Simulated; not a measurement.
# Si3N4 (P6_3/m): Ta_Si, q = −1, part 2 of 2

How does the lattice of Si3N4 (P6_3/m) respond to Ta_Si at charge −1, and which states lie at the filling edge? The model is a cell of 126 host atoms with 1 Si taken out and 1 Ta put in.

Plane-wave PAW DFT, PBEsol; relaxation and single points of a defect supercell at fixed charge in a uniform background.

So far: The structure; Geometry, PBEsol.

### Step 3. Single point

Level of this step: plane-wave PAW DFT, PBEsol; single point of a charged defect supercell on the structure relaxed with PBEsol; PAW set soft_1.

The relaxed structure is kept and the sampling changed to a 2×2×2 shifted mesh. This run also reports how far each state near the gap is spread, and the spin density at the nuclei.

The sampling is now a 2×2×2 shifted mesh.

qm1_M2.point/input.yaml

```yaml
crystal:
  checkpoint: "../qm1_M2.relax.run"
  host: checkpoint
total_charge: -1
basis:
  ecutwfc: 420
  xc_grid: 2
hamiltonian:
  xc: pbesol
  pseudopotentials: { kind: paw, paw: { folder: soft_1 }, xc_functional: pbe }
kpoints:
  mp_grid: { grid: [2, 2, 2], shift: [0.5, 0.5, 0.5] }
magnetization:
  spin_polarized: true
  initial_magnetization: 2
  spin_locking: { lock_magnetization: hard }
scf:
  occupations: { method: fermi_dirac, width: 0.01 }
  max_iter: 60
output:
  forces: true
  eigenvalues: true
  charged_corrections:
    epsilon: [4.29, 4.29, 4.37]
    static_epsilon: [8.29, 8.29, 8.25]
    defect_position: [0.352834, 0.473222, 0.583333]
  eigenstates: { localisation: true }
  populations: true
  efg: {}
  band_densities: [{ bands: [v1, v1] }, { bands: [c1, c1] }]
  write_density: true
  write_potential: true
  volumetric_format: npy
  elf: true
checkpoint:
  read: "../qm1_M2.relax.run"
  write: "../qm1_M2.point.run"
  compress: false
  write_wavefunctions: false
  write_every: 100000
```

On the command line:

```
$ dft run input.yaml --threads 4 --pin off --max-ram 15073MiB --backend cpu --events-out ev --progress --plain --runs-dir out
```

Numbers of over 12 decimals in the logs are rounded to 6 here.

The log of the run:

```text
[...]
crystal.checkpoint: the structure is that of <dir>, a `relax` run, at its step 10: its result, under pbesol at a charge of -1 e; 126 atoms read, 0 with a starting moment; crystal.structure_sha256 for this input is
Ta: output.efg is read without spin–orbit coupling, which moves field gradients at and beside such atoms by some per cent and up to a factor of two; PAW files take it under magnetization.noncollinear and magnetization.spin_orbit
[...]
Crystal: 126 atoms, lattice volume = 1318.628 Å³
Basis set: ecut = 420 eV, 25805 PW (Γ), exchange–correlation on 180×180×120 points (8 copies of the dense FFT grid, shifted against one another)
Bands: 420, of which v1, the nominal top of the filled ones, is band 293 counted from 1 (292 counted from 0)
Symmetry: 1 space group operations
[...]
k-points: 4 of 8 (time reversal used)
[...]
Stability of the state it starts from, as read at its close in the collinear treatment: not read negative (Ritz values of 1 − χ₀K, real part plus size of imaginary part, from 1.1 to 1.6, by its mixing steps under no symmetry); [...]
Starting moments: Σ|m| = 2 μB on 126 of 126 sites; this step starts from the density that it was given
[...]
iter 1 solved again at ethr=1.39e-7 eV; its pass at ethr=3.10e-3 eV (dr2=8.17e-4 eV) is discarded
[...]
SCF iter   5: F=-70135.707079 eV  HF=-70135.707079 eV  |F-HF|=3.77e-9  |Δ(HF+E_count)|=   3.62e-8  Δρ=3.47e-7 (↑3.47e-7 ↓3.32e-7)  dr2=7.19e-9  dr2_m=2.06e-10  M=2.000 μB ∫|m|=2.108 μB  ethr=1.18e-11  ⟨swp⟩=7.5  Hψ=16856  notcnv=0
SCF 1 converged in 5 iterations: F = -70135.707079 eV  dr2 = 7.19e-9
[...]
SCF converged after 5 iterations
Magnetization: 2.0000 μB (294.0000 up, 292.0000 down)
Absolute magnetization: 2.1106 μB (∫|ρ↑−ρ↓|, with the PAW one-centre terms)
[...]
Per-site moments (μB) at R_I (Å): [(0.000140601, 0.712088), (0.00658865, 0.686110), (8.90839370685242e-5, 0.710302), [... 123 left out ...]
Free energy (F): -70135.707079 eV
[...]
Internal energy: -70135.707079 eV  (E = F + TS)
E sigma→0 (E₀):  -70135.707079 eV
Fermi energy:    11.750416 (↑ 11.923844, ↓ 10.105943) eV
[...]
--- Forces (eV/Å), atoms counted from 1 ---
  atom   1  Si    -0.00096363    -0.00126329    -0.00068646
  atom   2  Si     0.00294431     0.00081944    -0.00565546
  [... 41 atoms left out ...]
  atom  44  Ta     0.00115738     0.00043339     0.00130941
  [... 4 atoms left out ...]
  atom  49  Si    -0.00014029     0.00155274     0.00362334
  [... 12 atoms left out ...]
  atom  62  N      0.00068148    -0.00513814    -0.00069872
  [... 4 atoms left out ...]
  atom  67  N      0.00504487     0.00139407    -0.01268300
  [... 3 atoms left out ...]
  atom  71  N     -0.00240050    -0.00043444     0.00305463
  [... 11 atoms left out ...]
  atom  83  N      0.00113073     0.00381249     0.00553765
  [... 2 atoms left out ...]
  atom  86  Si     0.00253460     0.00121719     0.00423535
  [... 4 atoms left out ...]
  atom  91  Si    -0.00244787    -0.00064634     0.00156877
  [... 21 atoms left out ...]
  atom 113  N     -0.00045722     0.00591379    -0.00265743
  [... 13 atoms left out ...]
  max |Σ_I F_I| component: 1.81e-5 eV/Å
--- PAW observables at the nuclei: V_zz in 10²¹ V/m², potentials from the cell's mean, atoms counted from 1 ---
  [... 2 lines on atoms farther from the defect left out ...]
  atom   2  Si V_zz =    -1.726376   η = 0.8608   by run symmetry: allowed
            electrostatic potential = -1360.631657 V   contact ρ = 12820.537438 e/Å³   contact ρ_s (e/Å³): all electrons +0.325343, valence +0.335359
  [... 82 lines on atoms farther from the defect left out ...]
  atom  44  Ta V_zz =   +19.906187   η = 0.1088   by run symmetry: allowed
[...]
atom  49  Si V_zz =    -2.341441   η = 0.4786   by run symmetry: allowed
[...]
atom  62  N  V_zz =    +3.042196   η = 0.0542   by run symmetry: allowed
[...]
atom  67  N  V_zz =    -3.286793   η = 0.5206   by run symmetry: allowed
[...]
atom  71  N  V_zz =    +2.875312   η = 0.1671   by run symmetry: allowed
[...]
atom  83  N  V_zz =    -3.236338   η = 0.1404   by run symmetry: allowed
[...]
atom  86  Si V_zz =    -1.723999   η = 0.8641   by run symmetry: allowed
[...]
atom  91  Si V_zz =    -2.341821   η = 0.4777   by run symmetry: allowed
[...]
atom 113  N  V_zz =    +2.875542   η = 0.1686   by run symmetry: allowed
[...]
F Makov-Payne    = n/a  (the rows are of the electrons' constant alone; dft place-levels tells what screens the charge)
[...]
--- Band table (eV; the first three rows and the last of 8) ---
[...]
[... further k-points left out ...]
--- Löwdin populations: 126 sites ---
  site symbol       q [e]    m [muB]
     0     Si      2.6493     0.0005
     1     Si      2.6756     0.0316
  [... 41 atoms left out ...]
    43     Ta     12.0796     1.3521
  [... 4 atoms left out ...]
    48     Si      2.6649     0.0134
  [... 12 atoms left out ...]
    61      N      5.8520     0.0001
  [... 4 atoms left out ...]
    66      N      5.8605     0.0083
  [... 3 atoms left out ...]
    70      N      5.8516     0.0377
  [... 11 atoms left out ...]
    82      N      5.8594    -0.0086
  [... 2 atoms left out ...]
    85     Si      2.6756     0.0315
  [... 4 atoms left out ...]
    90     Si      2.6648     0.0135
  [... 21 atoms left out ...]
   112      N      5.8516     0.0378
  [... 13 atoms left out ...]
  spilling = 0.014008 (of n_electrons = 586.000000)
--- Band densities, each state counted as filled ---
  window                                       electrons  max residual (eV)  cut levels
  bands: [v1, v1]                    1.000000 + 1.000000             1.5e-4           0
  bands: [c1, c1]                    1.000000 + 1.000000             2.1e-4           0
```

It took 8.7 min on 4 threads of Arm Neoverse V1, shared host; peak memory 10 GiB.

Reading the cycles: dr2 is the Hartree energy of the density residual (eV), the measure of convergence; HF is the Harris–Foulkes estimate of the energy, which meets the free energy F at convergence.

Under PBEsol at a 2×2×2 shifted mesh the largest force component on this structure is 0.01 eV/Å.

States next to the filling edge at the first k-point, on the run's own zero (eigenstates.tsv). The participation number counts the atoms that a state is spread over, of 126; bands count from 0.

| spin | band | energy (eV) | occupation | participation | largest share on | share |
| --- | --- | --- | --- | --- | --- | --- |
| down | 286 | 7.748 | 1.00 | 36.6 | N24 | 0.07 |
| down | 287 | 7.838 | 1.00 | 54.4 | N23 | 0.04 |
| down | 288 | 7.889 | 1.00 | 39.4 | N106 | 0.06 |
| down | 289 | 7.939 | 1.00 | 35.5 | N62 | 0.06 |
| down | 290 | 8.016 | 1.00 | 51.9 | N62 | 0.07 |
| down | 291 | 8.075 | 1.00 | 33.8 | N67 | 0.09 |
| down | 292 | 12.052 | 0.00 | 6.9 | Ta44 | 0.36 |
| down | 293 | 12.245 | 0.00 | 6.7 | Ta44 | 0.36 |
| down | 294 | 12.635 | 0.00 | 32.1 | Ta44 | 0.13 |
| down | 295 | 12.809 | 0.00 | 98.8 | Ta44 | 0.03 |
| down | 296 | 12.919 | 0.00 | 91.1 | Ta44 | 0.05 |
| up | 288 | 7.881 | 1.00 | 38.0 | N106 | 0.06 |
| up | 289 | 7.928 | 1.00 | 34.7 | N62 | 0.06 |
| up | 290 | 8.005 | 1.00 | 56.1 | N62 | 0.05 |
| up | 291 | 8.055 | 1.00 | 39.4 | N67 | 0.07 |
| up | 292 | 11.138 | 1.00 | 4.9 | Ta44 | 0.43 |
| up | 293 | 11.448 | 1.00 | 4.3 | Ta44 | 0.46 |
| up | 294 | 12.414 | 0.00 | 16.0 | Ta44 | 0.21 |
| up | 295 | 12.757 | 0.00 | 42.8 | Ta44 | 0.12 |
| up | 296 | 12.805 | 0.00 | 25.7 | Ta44 | 0.17 |
| up | 297 | 12.871 | 0.00 | 70.9 | Ta44 | 0.08 |
| up | 298 | 12.970 | 0.00 | 98.7 | Ta44 | 0.04 |

Under PBEsol at the first k-point of a 2×2×2 shifted mesh, the highest filled state is spin up, spread over 4 of 126 atoms, and the lowest empty one, 0.60 eV above it, is spin down, spread over 7 of 126 atoms.

Löwdin populations of the atoms near the centre, and their excess over far atoms of the same element, which can also hold differences between inequivalent host sites (the log counts sites from 0):

| atom | distance from the centre (Å) | electrons | excess |
| --- | --- | --- | --- |
| Ta44 | 0.38 | 12.080 | - |
| N67 | 1.73 | 5.860 | -0.048 |
| N71 | 2.02 | 5.852 | -0.057 |
| N113 | 2.02 | 5.852 | -0.057 |
| N62 | 2.08 | 5.852 | -0.057 |
| N83 | 2.93 | 5.859 | -0.049 |
| Si2 | 2.95 | 2.676 | 0.027 |
| Si86 | 2.96 | 2.676 | 0.027 |

The largest moments in the atoms' spheres: Ta44 0.45, N113 0.02, N71 0.02, N77 0.01, Si89 0.01, Si47 0.01 μB.

Contact couplings A = (2/3) μ0 ge μB gN μN ρs / (2S h), for each element's most abundant magnetic isotope:

| atom | isotope | distance from the centre (Å) | contact spin density (e/Å³) | A (MHz) |
| --- | --- | --- | --- | --- |
| Ta44 | 181Ta | 0.38 | -3.84 | -154.3 |
| Si91 | 29Si | 3.03 | 0.406 | -26.7 |
| Si49 | 29Si | 3.02 | 0.405 | -26.6 |
| Si2 | 29Si | 2.95 | 0.325 | -21.4 |
| Si86 | 29Si | 2.96 | 0.324 | -21.4 |
| Si52 | 29Si | 3.14 | 0.300 | -19.8 |
| Si47 | 29Si | 3.13 | 0.279 | -18.4 |
| Si89 | 29Si | 3.13 | 0.279 | -18.4 |
| Si56 | 29Si | 3.11 | 0.260 | -17.1 |
| Si59 | 29Si | 3.84 | 0.220 | -14.5 |

Spin density in the ab plane at fractional z = 0.583, through the centre, with atoms of Si and Ta and N within 0.45 Å of it.

Ten even steps from '0' (-0.03 e/Å³) to '9' (0.32 e/Å³), each cell a mean:
```
0000000000000000000000000000000000000
0000000000000000000000000000000000000
0000000000000000000000000000000000000
0000000000000000000001000000000000000
0000000000000000000000000000000000000
0000000000000000000010000000000000000
0000000000000000000110000000000000000
0000000000000000000011000000000000000
0000000000000000011221100000000000000
0000000000000000133321000000000000000
0000000000001111674211000000000000000
0000000010012324852100000000000000000
0000000000012323210000000000000000000
0000000100159523210000000000000000000
0000000001243111110000000000000000000
0000000000100000000000000000000000000
0000000000000111000000000000000000000
0000000001101111000000000000000000000
0000000000000110000000000000000000000
0000000000000000000000000000000000000
0000000000000000000000000000000000000
0000000000000000000000000000000000000
0000000000000000000000000000000000000
0000000000000000000000000000000000000
```
Columns run along a (13.2 Å), rows up along b (13.2 Å). Atoms in or near the plane, at fractional coordinates: Si at (0.02, 0.81), Ta at (0.38, 0.47), Si at (0.69, 0.14), Si at (0.19, 0.20), Si at (0.53, 0.88), Si at (0.86, 0.55), Si at (0.12, 0.65), Si at (0.46, 0.31), Si at (0.79, 0.98), N at (0.00, 0.67), N at (0.33, 0.30), N at (0.67, 0.00), N at (0.21, 0.46), N at (0.55, 0.12) and more.

Valence density in the ab plane at fractional z = 0.583, through the centre, with atoms of Si and Ta and N within 0.45 Å of it. It is the smooth field of the valence electrons, not physical close to the nuclei.

Values in e/Å³, 13 rows by 16 columns, each cell a mean:
```
0.0 0.1 0.2 0.1 0.1 0.1 0.1 0.1 0.2 0.8 1.8 0.8 0.2 0.2 0.1 0.0
0.2 0.2 0.1 0.1 0.4 0.2 0.1 0.2 0.2 0.4 0.2 0.1 0.2 0.2 0.5 0.4
0.2 0.2 0.2 1.8 2.3 0.3 0.1 0.3 1.6 1.8 0.2 0.1 0.1 1.4 2.8 0.8
1.6 0.5 0.5 1.4 0.5 0.0 0.0 0.4 2.0 0.9 0.1 0.1 0.2 0.8 0.7 0.7
2.1 0.5 0.2 0.2 0.0 0.0 0.0 0.1 0.2 0.1 0.1 0.1 0.1 0.1 0.3 2.1
0.2 0.2 0.2 0.1 0.1 0.1 0.5 0.4 0.1 0.2 0.2 0.1 0.2 0.2 0.4 0.5
0.1 0.1 0.4 2.0 1.2 2.0 4.0 1.0 0.9 2.1 0.5 0.1 0.2 0.5 1.2 0.4
0.1 0.1 0.9 1.9 0.6 2.3 1.7 0.4 1.7 1.4 0.1 0.0 0.2 2.0 2.4 0.3
0.1 0.1 0.1 0.1 0.7 2.4 1.0 0.3 0.4 0.1 0.0 0.0 0.1 0.5 0.3 0.1
0.1 0.1 0.2 0.3 1.5 1.7 0.5 0.2 0.1 0.1 0.1 0.1 0.1 0.1 0.1 0.1
0.2 0.2 0.3 0.4 0.3 0.1 0.1 0.1 0.6 1.0 0.4 0.2 0.2 0.1 0.8 0.9
0.1 0.1 1.0 2.5 0.6 0.1 0.1 0.4 2.6 1.8 0.4 0.4 0.2 0.8 2.8 1.0
0.0 0.1 1.3 1.4 0.2 0.1 0.1 0.2 0.4 0.3 1.9 1.9 0.4 0.6 0.5 0.1
```
Columns run along a (13.2 Å), rows up along b (13.2 Å). Atoms in or near the plane, at fractional coordinates: Si at (0.02, 0.81), Ta at (0.38, 0.47), Si at (0.69, 0.14), Si at (0.19, 0.20), Si at (0.53, 0.88), Si at (0.86, 0.55), Si at (0.12, 0.65), Si at (0.46, 0.31), Si at (0.79, 0.98), N at (0.00, 0.67), N at (0.33, 0.30), N at (0.67, 0.00), N at (0.21, 0.46), N at (0.55, 0.12) and more.

ELF in the ab plane at fractional z = 0.583, through the centre, with atoms of Si and Ta and N within 0.45 Å of it. It is the smooth field of the valence electrons, not physical close to the nuclei.

Ten even steps from '0' (0.00) to '9' (0.88), each cell a mean:
```
0001233210000000000126985796331210000
0000000000000000012127986542222100121
2122210012332100122323421112211025775
2122211378875201222468752000001588997
3312115874685101137998984000026843896
5663138955873000279725861000148857963
9985259998730001589777410000147886348
3797235653100001356652000000013311476
6984321210000000012221000000000114895
6522221000110000024520000000012226997
1122210136752124444322333100122232431
0000014789953678841478886200221357752
0000258537836526614863785100125998985
0001478568448765138856862000259824872
0001378874134543248998520001489867620
0000133211477887324552100001367763100
0000000126852696232210000000011110000
0000012159977972222100110000000000000
2101222236654322211025653222210001233
4101212344210001002689985222210158887
3001247998740000137746984322102785488
1001588558730000268658854675215985786
0014896477300000268985359987437999752
0015788752000000134311574389523554200
```
Columns run along a (13.2 Å), rows up along b (13.2 Å). Atoms in or near the plane, at fractional coordinates: Si at (0.02, 0.81), Ta at (0.38, 0.47), Si at (0.69, 0.14), Si at (0.19, 0.20), Si at (0.53, 0.88), Si at (0.86, 0.55), Si at (0.12, 0.65), Si at (0.46, 0.31), Si at (0.79, 0.98), N at (0.00, 0.67), N at (0.33, 0.30), N at (0.67, 0.00), N at (0.21, 0.46), N at (0.55, 0.12) and more.

From the caveats of place-levels on the PBEsol run of this state at a 2×2×2 shifted mesh, each cut to its opening words:

- charge −1 (2 μB): flagged: stability check not made

### Step 4. What came out

```yaml
charge: −1
total_moment: 2.00 μB, locked in the input
energy_over_the_lowest_state_of_this_charge_uncorrected: 0.12 eV
energy_gained_in_the_first_finished_relaxation_of_this_state_as_set_up: 8.69 eV, from the randomly displaced start
largest_displacement_from_the_ideal_sites: 0.38 Å
neighbours_of_ta44: N 1.96, N 1.99, N 1.99, N 2.11, N 2.55, Si 2.81 Å
correction_by_place_levels_image_charge_and_alignment_pbesol: 0.02 eV
move_of_ta44_off_its_site: 0.38 Å
highest_filled_state_at_the_first_k_point: spin up, spread over 4 of 126 atoms
lowest_empty_state_at_the_first_k_point: 0.60 eV above it, spin down, spread over 7 of 126 atoms
largest_contact_hyperfine_coupling: -154 MHz (181Ta, Ta44)
```

**Reading.** At charge −1 the cell relaxes by 8.69 eV from its start (a figure that depends in part on that start) in its first finished relaxation; after the last one (PBEsol) atoms stand up to 0.38 Å from the ideal sites; at the first k-point the highest filled state is spread over 4 of 126 atoms and the lowest empty one lies 0.60 eV above it. place-levels (PBEsol) holds charge −1 at 0 μB (lowest) and 2 μB (0.13 eV over the lowest), and puts (0/−1) at 3.29 eV above the valence top, with a gap of 4.19 eV. Another run of this charge, with another spin or start, lies 0.12 eV lower under PBEsol at a 2×2×2 shifted mesh, a margin that sampling or further relaxation can turn. The energy fell by 8.688 eV from the randomly displaced start; against the sites as typed, Ta44 ends farthest off, by 0.38 Å, once the mean shift is taken out. Limits: the images are only 8.7 Å apart; PBEsol makes the gap too small and tends to spread out bound carriers; spin–orbit coupling, which can matter with heavy atoms, is left out.

[Logs are printed without paths, hosts, clocks, repeated set-up lines and the standing remarks that a program may print on its own settings, such as how far it seeks lower states.]

[Hosts, paths, dates, database ids (printed as entryN), source tags and the programs' standing remarks are cut or masked in the printed files.]

[A defect's name tells the site on which it was built; relaxed atoms can leave that site.]

[For some hosts the program warned that the k-mesh of the response run may be too coarse for force constants and the static dielectric constant; such warnings are not shown here.]
